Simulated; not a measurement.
# Ge_Si in SiO2 (P3_121), charge 0

Aim: the structure, spin and electronic states of Ge_Si in SiO2 (P3_121) with charge 0. The model is a cell of 72 host atoms with 1 Si taken out and 1 Ge put in.

Program: an electronic-structure code. Level of theory: plane-wave PAW DFT, r2SCAN; relaxation and single points of a defect supercell. Results are calculated unless marked as measured.

## 1. Starting point

The cell holds 72 atoms: 23 Si, 48 O and 1 Ge. Its edges and angles: a = 9.842 Å, b = 9.842 Å, c = 10.833 Å, α = 90.0°, β = 90.0°, γ = 120.0°. It derives from SiO2 (space group P3_121). Nearest the centre at fractional (0.266, 0.266, 0.500): Ge10 at 0.00 Å, O9 at 1.61 Å, O14 at 1.61 Å, O16 at 1.62 Å, O4 at 1.62 Å, Si30 at 3.06 Å, Si38 at 3.06 Å, Si12 at 3.06 Å.

Known beforehand: the electronic dielectric constant, (2.49, 2.49, 2.52), and the static one, (4.64, 4.64, 4.86), computed on the host (DFPT, PBEsol, on the r2SCAN cell), and a cell off the functional's own equilibrium shifts the ionic part.

The cell's shortest repeat is 9.8 Å.

## 2. Relaxing the atoms, r2SCAN

Random displacements of about 0.05 Å break the site symmetry at the start, so that the relaxation can reach a distorted minimum if there is one. Forces are taken at one point at (¼, ¼, ¼).

The input, q0.relax/input.yaml:

```yaml
crystal:
  lattice:
    - [9.84220413, 0.0, 0.0]
    - [-4.92110207, 8.52359881, 0.0]
    - [0.0, 0.0, 10.83306953]
  atoms:
    - { symbol: Si, position: [0.26551436, 0.26551436, 0.0] }
    - { symbol: Si, position: [0.0, 0.23448564, 0.33333333] }
    - { symbol: Si, position: [0.23448564, 0.0, 0.16666667] }
    - { symbol: O, position: [0.13451903, 0.2066065, 0.39229212] }
    - { symbol: O, position: [0.2933935, 0.42791253, 0.05895878] }
    - { symbol: O, position: [0.07208747, 0.36548097, 0.22562545] }
    - { symbol: O, position: [0.2066065, 0.13451903, 0.10770788] }
    - { symbol: O, position: [0.36548097, 0.07208747, 0.27437455] }
    - { symbol: O, position: [0.42791253, 0.2933935, 0.44104122] }
    - { symbol: Ge, position: [0.26551436, 0.26551436, 0.5] }
    - { symbol: Si, position: [0.0, 0.23448564, 0.83333333] }
    - { symbol: Si, position: [0.23448564, 0.0, 0.66666667] }
    - { symbol: O, position: [0.13451903, 0.2066065, 0.89229212] }
    - { symbol: O, position: [0.2933935, 0.42791253, 0.55895878] }
    - { symbol: O, position: [0.07208747, 0.36548097, 0.72562545] }
    - { symbol: O, position: [0.2066065, 0.13451903, 0.60770788] }
    - { symbol: O, position: [0.36548097, 0.07208747, 0.77437455] }
    - { symbol: O, position: [0.42791253, 0.2933935, 0.94104122] }
    - { symbol: Si, position: [0.26551436, 0.76551436, 0.0] }
    - { symbol: Si, position: [0.0, 0.73448564, 0.33333333] }
    - { symbol: Si, position: [0.23448564, 0.5, 0.16666667] }
    - { symbol: O, position: [0.13451903, 0.7066065, 0.39229212] }
    - { symbol: O, position: [0.2933935, 0.92791253, 0.05895878] }
    - { symbol: O, position: [0.07208747, 0.86548097, 0.22562545] }
    - { symbol: O, position: [0.2066065, 0.63451903, 0.10770788] }
    - { symbol: O, position: [0.36548097, 0.57208747, 0.27437455] }
    - { symbol: O, position: [0.42791253, 0.7933935, 0.44104122] }
    - { symbol: Si, position: [0.26551436, 0.76551436, 0.5] }
    - { symbol: Si, position: [0.0, 0.73448564, 0.83333333] }
    - { symbol: Si, position: [0.23448564, 0.5, 0.66666667] }
    - { symbol: O, position: [0.13451903, 0.7066065, 0.89229212] }
    - { symbol: O, position: [0.2933935, 0.92791253, 0.55895878] }
    - { symbol: O, position: [0.07208747, 0.86548097, 0.72562545] }
    - { symbol: O, position: [0.2066065, 0.63451903, 0.60770788] }
    - { symbol: O, position: [0.36548097, 0.57208747, 0.77437455] }
    - { symbol: O, position: [0.42791253, 0.7933935, 0.94104122] }
    - { symbol: Si, position: [0.76551436, 0.26551436, 0.0] }
    - { symbol: Si, position: [0.5, 0.23448564, 0.33333333] }
    - { symbol: Si, position: [0.73448564, 0.0, 0.16666667] }
    - { symbol: O, position: [0.63451903, 0.2066065, 0.39229212] }
    - { symbol: O, position: [0.7933935, 0.42791253, 0.05895878] }
    - { symbol: O, position: [0.57208747, 0.36548097, 0.22562545] }
    - { symbol: O, position: [0.7066065, 0.13451903, 0.10770788] }
    - { symbol: O, position: [0.86548097, 0.07208747, 0.27437455] }
    - { symbol: O, position: [0.92791253, 0.2933935, 0.44104122] }
    - { symbol: Si, position: [0.76551436, 0.26551436, 0.5] }
    - { symbol: Si, position: [0.5, 0.23448564, 0.83333333] }
    - { symbol: Si, position: [0.73448564, 0.0, 0.66666667] }
    - { symbol: O, position: [0.63451903, 0.2066065, 0.89229212] }
    - { symbol: O, position: [0.7933935, 0.42791253, 0.55895878] }
    - { symbol: O, position: [0.57208747, 0.36548097, 0.72562545] }
    - { symbol: O, position: [0.7066065, 0.13451903, 0.60770788] }
    - { symbol: O, position: [0.86548097, 0.07208747, 0.77437455] }
    - { symbol: O, position: [0.92791253, 0.2933935, 0.94104122] }
    - { symbol: Si, position: [0.76551436, 0.76551436, 0.0] }
    - { symbol: Si, position: [0.5, 0.73448564, 0.33333333] }
    - { symbol: Si, position: [0.73448564, 0.5, 0.16666667] }
    - { symbol: O, position: [0.63451903, 0.7066065, 0.39229212] }
    - { symbol: O, position: [0.7933935, 0.92791253, 0.05895878] }
    - { symbol: O, position: [0.57208747, 0.86548097, 0.22562545] }
    - { symbol: O, position: [0.7066065, 0.63451903, 0.10770788] }
    - { symbol: O, position: [0.86548097, 0.57208747, 0.27437455] }
    - { symbol: O, position: [0.92791253, 0.7933935, 0.44104122] }
    - { symbol: Si, position: [0.76551436, 0.76551436, 0.5] }
    - { symbol: Si, position: [0.5, 0.73448564, 0.83333333] }
    - { symbol: Si, position: [0.73448564, 0.5, 0.66666667] }
    - { symbol: O, position: [0.63451903, 0.7066065, 0.89229212] }
    - { symbol: O, position: [0.7933935, 0.92791253, 0.55895878] }
    - { symbol: O, position: [0.57208747, 0.86548097, 0.72562545] }
    - { symbol: O, position: [0.7066065, 0.63451903, 0.60770788] }
    - { symbol: O, position: [0.86548097, 0.57208747, 0.77437455] }
    - { symbol: O, position: [0.92791253, 0.7933935, 0.94104122] }
  host:
    repeats: [2, 2, 2]
    atoms:
      - { symbol: Si, position: [0.53102872, 0.53102872, 0.0] }
      - { symbol: Si, position: [0.0, 0.46897128, 0.66666667] }
      # ... 7 more atoms of the perfect host
basis:
  ecutwfc: 500
  xc_grid: 2
hamiltonian:
  xc: r2scan
  pseudopotentials: { kind: paw, paw: { folder: soft_1 } }
kpoints:
  mp_grid: { grid: [1, 1, 1], shift: [0.25, 0.25, 0.25] }
scf:
  occupations: { method: fixed }
  max_iter: 100
output:
  forces: true
  charged_corrections:
    epsilon: [2.49, 2.49, 2.52]
    static_epsilon: [4.64, 4.64, 4.86]
    defect_position: [0.265514, 0.265514, 0.5]
relax:
  f_tol: 0.02
  max_steps: 80
  random_displacement: { amplitude: 0.05, seed: 8219 }
checkpoint:
  write: "../q0.relax.run"
  compress: false
  write_wavefunctions: true
  write_every: 100000
```

The run is started by

```console
> dft run input.yaml --threads 8 --pin off --max-ram 22609MiB --backend cpu --events-out ev --progress --plain --runs-dir out
```

Numbers of over 12 decimals in the logs are rounded to 6 here.

Output:

```text
[... repeated set-up lines and file paths are left out, and long positions are rounded to six places ...]
Engine: dft, aarch64-unknown-linux-gnu
Pseudopotentials: kind: paw
Pseudopotential: Si, paw, valence charge 4, recommended cutoff 500 eV (meta_gga), soft_1/Si.paw
Pseudopotential: O, paw, valence charge 6, recommended cutoff 500 eV (meta_gga), soft_1/O.paw
Pseudopotential: Ge, paw, valence charge 14, recommended cutoff 500 eV (meta_gga), soft_1/Ge.paw
Functional definition: r2SCAN
  parameter k0 = 0.174
  parameter k1 = 0.065
  parameter a1 = 4.9479
  exchange = r2scan_x(k0 = k0, k1 = k1, a1 = a1)
  correlation = r2scan_c
Crystal: 72 atoms, lattice volume = 908.797 Å³
Basis set: ecut = 500 eV, 23025 PW (Γ), exchange–correlation on 144×144×160 points (8 copies of the dense FFT grid, shifted against one another)
Bands: 269, of which v1, the nominal top of the filled ones, is band 197 counted from 1 (196 counted from 0)
Symmetry: 1 space group operations
k-points: 1
Non-local potential: Si, projectors of the file, l = 0: 2, l = 1: 2, l = 2: 1
Non-local potential: O, projectors of the file, l = 0: 2, l = 1: 2, l = 2: 1
Non-local potential: Ge, projectors of the file, l = 0: 2, l = 1: 2, l = 2: 3, l = 3: 1
PAW form: soft (Blöchl's): semilocal exchange-correlation on the pseudo side does not see the compensation charge
PAW frozen core: Si, regenerated for the run's functional (the file was generated under x = pbe(κ = 0.804, μ = 0.219515), c = pbe(β = 0.066725))
PAW frozen core: O, regenerated for the run's functional (the file was generated under x = pbe(κ = 0.804, μ = 0.219515), c = pbe(β = 0.066725))
PAW frozen core: Ge, regenerated for the run's functional (the file was generated under x = pbe(κ = 0.804, μ = 0.219515), c = pbe(β = 0.066725))
PAW one-centre angular grid: Si, 302 points (default); XC on 160 Gauss nodes
PAW one-centre angular grid: O, 302 points (default); XC on 160 Gauss nodes
PAW one-centre angular grid: Ge, 590 points (default); XC on 160 Gauss nodes
Initial density: superposition of atomic densities (chi_scale 0.1, normalization cell, long waves kept (reshape's long-wave potential 0.35 eV rms))
Initial wavefunctions: pseudopotential atomic-orbital guess
Functional: x = r2scan, c = r2scan; τ floored in thin density (d = 2e-4 eV/Å³)
SCF iter   1: F=—  HF=-46408.440298 eV  |F-HF|=—  |Δ(HF+E_count)|=         —  Δρ=1.31e-1  dr2=1.42e2  dr2_τ=1.64e1  ethr=3.10e-3  ⟨swp⟩=5.0  Hψ=1017  notcnv=0  defer=70
preconditioner: auto → Resta (q_TF=auto, 2.374 Å⁻¹)  ε∞=2.6  [insulator: Δε(μ)=7.465 eV  Ē_g=19.249 eV  n_scr=212 (ndim 8)  ℏωp=24.1 eV  f_vac=0.005  ε∞_Penn≈2.6]
SCF iter   2: F=—  HF=-46375.039103 eV  |F-HF|=—  |Δ(HF+E_count)|=    3.34e1  Δρ=4.46e-2  dr2=9.28e0  dr2_τ=2.80e0  ethr=3.10e-3  ⟨swp⟩=3.0  Hψ=626  notcnv=0  defer=68
SCF iter   3: F=—  HF=-46377.737883 eV  |F-HF|=—  |Δ(HF+E_count)|=    2.70e0  Δρ=2.16e-2  dr2=2.34e0  dr2_τ=1.64e-1  ethr=2.36e-3  ⟨swp⟩=3.0  Hψ=207  notcnv=0  defer=70
SCF iter   4: F=—  HF=-46378.140350 eV  |F-HF|=—  |Δ(HF+E_count)|=   4.02e-1  Δρ=2.10e-3  dr2=2.60e-2  dr2_τ=4.28e-3  ethr=5.95e-4  ⟨swp⟩=3.0  Hψ=479  notcnv=0  defer=70
SCF iter   5: F=—  HF=-46378.150526 eV  |F-HF|=—  |Δ(HF+E_count)|=   1.02e-2  Δρ=1.10e-3  dr2=7.47e-3  dr2_τ=9.10e-4  ethr=6.60e-6  ⟨swp⟩=3.0  Hψ=402  notcnv=0  defer=70
SCF iter   6: F=—  HF=-46378.151773 eV  |F-HF|=—  |Δ(HF+E_count)|=   1.25e-3  Δρ=2.20e-4  dr2=3.53e-4  dr2_τ=5.28e-5  ethr=1.90e-6  ⟨swp⟩=2.0  Hψ=468  notcnv=0  defer=70
SCF iter   7: F=—  HF=-46378.151992 eV  |F-HF|=—  |Δ(HF+E_count)|=   2.19e-4  Δρ=8.30e-5  dr2=4.63e-5  dr2_τ=5.57e-6  ethr=8.97e-8  ⟨swp⟩=2.0  Hψ=398  notcnv=0  defer=70
SCF iter   8: F=-46378.152019 eV  HF=-46378.152019 eV  |F-HF|=1.40e-7  |Δ(HF+E_count)|=   2.65e-5  Δρ=2.54e-5  dr2=4.66e-6  dr2_τ=5.50e-7  ethr=2.54e-9  ⟨swp⟩=5.0  Hψ=1008  notcnv=0
SCF 1 converged in 8 iterations: F = -46378.152019 eV  dr2 = 4.66e-6
  greatest PAW one-centre occupation: 0.999 electrons in one spin orbital (limit 2), on the Ge atom at site 9 (counted from 0), in its partial waves of l = 2
relax step   1: F+E_penalty+E_count = -46378.15201912 eV  Δ(F+E_penalty+E_count) = +0.000e0 eV  max|allowed force component| = 5.491e0 eV/Å  Δτ_max = 0.0000 Å  (8 SCF iters, dr2 threshold 1.00e-5 eV, accepted)
[... the SCF cycles and remarks between the steps are left out from here to the last step ...]
relax step   2: F+E_penalty+E_count = -46380.81178830 eV  Δ(F+E_penalty+E_count) = -2.660e0 eV  max|allowed force component| = 2.423e0 eV/Å  Δτ_max = 0.0802 Å  (6 SCF iters, dr2 threshold 1.00e-4 eV, accepted)
relax step   3: F+E_penalty+E_count = -46382.30563483 eV  Δ(F+E_penalty+E_count) = -1.494e0 eV  max|allowed force component| = 4.353e-1 eV/Å  Δτ_max = 0.2000 Å  (6 SCF iters, dr2 threshold 1.00e-4 eV, accepted)
relax step   4: F+E_penalty+E_count = -46382.35903807 eV  Δ(F+E_penalty+E_count) = -5.340e-2 eV  max|allowed force component| = 7.167e-2 eV/Å  Δτ_max = 0.0524 Å  (7 SCF iters, dr2 threshold 1.18e-5 eV, accepted)
SCF iter   1: F=—  HF=-46382.356098 eV  |F-HF|=—  |Δ(HF+E_count)|=         —  Δρ=1.40e-3  dr2=9.83e-3  dr2_τ=1.10e-1  ethr=2.53e-5  ⟨swp⟩=5.0  Hψ=587  notcnv=0  defer=70
SCF iter   2: F=—  HF=-46382.360747 eV  |F-HF|=—  |Δ(HF+E_count)|=   4.65e-3  Δρ=7.90e-4  dr2=3.57e-3  dr2_τ=1.57e-4  ethr=2.49e-6  ⟨swp⟩=2.0  Hψ=476  notcnv=0  defer=70
SCF iter   3: F=—  HF=-46382.360354 eV  |F-HF|=—  |Δ(HF+E_count)|=   3.93e-4  Δρ=2.76e-4  dr2=4.11e-4  dr2_τ=7.90e-5  ethr=9.06e-7  ⟨swp⟩=2.0  Hψ=400  notcnv=0  defer=70
SCF iter   4: F=—  HF=-46382.360332 eV  |F-HF|=—  |Δ(HF+E_count)|=   2.27e-5  Δρ=9.58e-5  dr2=3.54e-5  dr2_τ=4.77e-6  ethr=1.04e-7  ⟨swp⟩=2.0  Hψ=348  notcnv=0  defer=69
SCF iter   5: F=—  HF=-46382.361085 eV  |F-HF|=—  |Δ(HF+E_count)|=   7.53e-4  Δρ=2.70e-5  dr2=5.79e-6  dr2_τ=8.64e-7  ethr=9.00e-9  ⟨swp⟩=2.0  Hψ=398  notcnv=0  defer=68
SCF iter   6: F=—  HF=-46382.361085 eV  |F-HF|=—  |Δ(HF+E_count)|=   3.38e-7  Δρ=9.26e-6  dr2=6.03e-7  dr2_τ=6.44e-8  ethr=1.47e-9  ⟨swp⟩=2.0  Hψ=379  notcnv=0  defer=68
SCF iter   7: F=-46382.361085 eV  HF=-46382.361085 eV  |F-HF|=9.59e-9  |Δ(HF+E_count)|=   1.03e-7  Δρ=3.35e-6  dr2=8.18e-8  dr2_τ=7.21e-9  ethr=2.54e-11  ⟨swp⟩=5.0  Hψ=994  notcnv=0
SCF 5 converged in 7 iterations: F = -46382.361085 eV  dr2 = 8.18e-8
relax step   5: F+E_penalty+E_count = -46382.36108461 eV  Δ(F+E_penalty+E_count) = -2.047e-3 eV  max|allowed force component| = 1.278e-2 eV/Å  Δτ_max = 0.0140 Å  (7 SCF iters, accepted)
NSCF: frozen V_eff on 1 k-points
the band table was solved once a step of the walk had ended and its energy, with any forces and stress, was formed, with the checks that follow a solve (1418 applications of the Hamiltonian). They found nothing against the state; [...]
iter 1 solved again at ethr=2.08e-11 eV; its pass at ethr=3.10e-3 eV (dr2=8.19e-8 eV) is discarded
SCF iter   1: F=—  HF=-46382.361085 eV  |F-HF|=—  |Δ(HF+E_count)|=         —  Δρ=3.34e-6  dr2=8.17e-8  dr2_τ=7.20e-9  ethr=2.08e-11  ⟨swp⟩=1.0  Hψ=749  notcnv=0
SCF iter   2: F=-46382.361085 eV  HF=-46382.361085 eV  |F-HF|=9.28e-9  |Δ(HF+E_count)|=   3.40e-9  Δρ=1.48e-6  dr2=1.92e-8  dr2_τ=1.13e-9  ethr=2.07e-11  ⟨swp⟩=4.0  Hψ=810  notcnv=0
SCF 6 converged in 2 iterations: F = -46382.361085 eV  dr2 = 1.92e-8
NSCF: frozen V_eff on 1 k-points
the band table was solved once a step of the walk had ended and its energy, with any forces and stress, was formed, with the checks that follow a solve (946 applications of the Hamiltonian). They found nothing against the state; [...]
SCF converged after 2 iterations
Free energy (F): -46382.361085 eV
Harris-Foulkes:  -46382.361085 eV  (|F-HF|=9.28e-9)
Internal energy: -46382.361085 eV  (E = F + TS)
E sigma→0 (E₀):  -46382.361085 eV
Fermi energy:    2.052267 eV
--- Per-component energies (eV) ---
  E_band       = -2117.758102
  E_kinetic    = 9443.615071
  E_local      = -26379.033415  (includes V_loc(G=0)·N_el)
  E_nonlocal   = 3198.567326
  E_hartree    = 10025.827737
  E_xc         = -4731.285342
  E_vxc        = -6235.353762  (∫ρ·V_xc dr)
  E_paw        = -21921.526449  (= ΣΔE_a)
  E_vpaw       = -2587.359195  (= ΣTr[D̂ρ^β])
  E_aug_tail   = 0.013667  (compensation charges beyond the density's cutoff)
  E_vtau       = 390.136796  (kinetic-family band-sum trace: ∫τ·v_τ [+ j·A + Jᵃ·Aᵃ] dr)
  E_ewald      = -16014.162784
  E_core_change = -4.376896  (= ΣΔE_core)
  E_smearing   = -0.000000  (= −TS)
  E_closure    = -0.000000  (closes the sum)
  Σ components = -46382.361085   (vs F -46382.361085, Δ=0.00e0)
--- Forces (eV/Å), atoms counted from 1 ---
  atom   1  Si    -0.00086216    -0.00353332     0.01094615
  atom   2  Si    -0.00057889     0.00442876     0.00282974
  [... 1 atom left out ...]
  atom   4  O     -0.00112165    -0.00099391     0.00291499
  [... 4 atoms left out ...]
  atom   9  O      0.00424261    -0.00542855    -0.00389056
  atom  10  Ge     0.00221148     0.00517232    -0.00373187
  [... 1 atom left out ...]
  atom  12  Si     0.00968286     0.00648052    -0.00928422
  [... 1 atom left out ...]
  atom  14  O     -0.00481271     0.00233352     0.00363124
  [... 1 atom left out ...]
  atom  16  O     -0.00293018     0.00159565     0.00164489
  [... 13 atoms left out ...]
  atom  30  Si     0.00897648    -0.00725644     0.00049827
  [... 1 atom left out ...]
  atom  32  O     -0.00448091     0.00004836     0.00285347
  [... 5 atoms left out ...]
  atom  38  Si    -0.00773020    -0.00293549    -0.00401856
  [... 34 atoms left out ...]
  max |Σ_I F_I| component: 7.76e-4 eV/Å
--- Band table (eV) ---
  k-point 0: bands = ["-21.7276", "-21.7107", "-21.7073", "-21.3636", [... 261 left out ...] "14.9374", "14.9810", "15.0768", "15.1290"]
--- Relaxed structure (5 steps of the walk, 5 accepted, 0 SCFs on fresh bases) ---
  F+E_penalty+E_count = -46382.36108461 eV   max|allowed force component| = 1.278e-2 eV/Å
  atoms:
    - { symbol: Si, position: [0.268409, 0.268182, -0.000315] }
    - { symbol: Si, position: [0.000346, 0.232997, 0.329854] }
    [... 1 atom left out ...]
    - { symbol: O, position: [0.136067, 0.200175, 0.379755] }
    [... 4 atoms left out ...]
    - { symbol: O, position: [0.447761, 0.298979, 0.445188] }
    - { symbol: Ge, position: [0.270365, 0.269909, 0.499778] }
    [... 1 atom left out ...]
    - { symbol: Si, position: [0.233235, -0.000258, 0.669693] }
    [... 1 atom left out ...]
    - { symbol: O, position: [0.299233, 0.447170, 0.554505] }
    [... 1 atom left out ...]
    - { symbol: O, position: [0.200342, 0.135316, 0.619576] }
    [... 13 atoms left out ...]
    - { symbol: Si, position: [0.233902, 0.506677, 0.667178] }
    [... 1 atom left out ...]
    - { symbol: O, position: [0.292726, 0.934175, 0.557127] }
    [... 5 atoms left out ...]
    - { symbol: Si, position: [0.507267, 0.233808, 0.332389] }
    [... 34 atoms left out ...]
```

It took 63 s on 8 threads of Arm Neoverse V2, shared host; peak memory 2.2 GiB; 7.8 min of CPU time.

Relaxation path:

| step | energy less that of the first step (eV) | largest force component (eV/Å) |
| --- | --- | --- |
| 1 | 0.0000 | 5.4914 |
| 2 | -2.6598 | 2.4227 |
| 3 | -4.1536 | 0.4353 |
| 4 | -4.2070 | 0.0717 |
| 5 | -4.2091 | 0.0128 |

The atoms that moved most (Å, from the sites as typed, ahead of the random displacement, the mean shift of all atoms taken out):

| atom | dx | dy | dz | length |
| --- | --- | --- | --- | --- |
| O9 | 0.162 | 0.043 | 0.047 | 0.174 |
| O14 | -0.043 | 0.160 | -0.046 | 0.172 |
| O4 | 0.041 | -0.059 | -0.133 | 0.152 |
| O16 | -0.071 | 0.002 | 0.131 | 0.149 |
| O40 | 0.090 | -0.016 | -0.052 | 0.105 |
| O34 | -0.059 | 0.068 | 0.051 | 0.103 |
| O45 | 0.066 | -0.015 | 0.019 | 0.071 |
| Si38 | 0.069 | -0.010 | -0.008 | 0.070 |

The largest force component ends at 0.0128 eV/Å, within the tolerance of 0.02 eV/Å. The energy fell by 4.21 eV, counted from the randomly displaced start.

Neighbours of Ge10 at the end:

| atom | distance (Å) |
| --- | --- |
| O14 | 1.726 |
| O9 | 1.726 |
| O16 | 1.732 |
| O4 | 1.732 |
| Si2 | 3.101 |
| Si12 | 3.102 |
| Si38 | 3.111 |
| Si30 | 3.112 |

[end of part 1 of 2]

[Logs are printed without paths, hosts, clocks, repeated set-up lines and the standing remarks that a program may print on its own settings, such as how far it seeks lower states.]

[Hosts, paths, dates, database ids (printed as entryN), source tags and the programs' standing remarks are cut or masked in the printed files.]

[A defect's name tells the site on which it was built; relaxed atoms can leave that site.]

[For some hosts the program warned that the k-mesh of the response run may be too coarse for force constants and the static dielectric constant; such warnings are not shown here.]
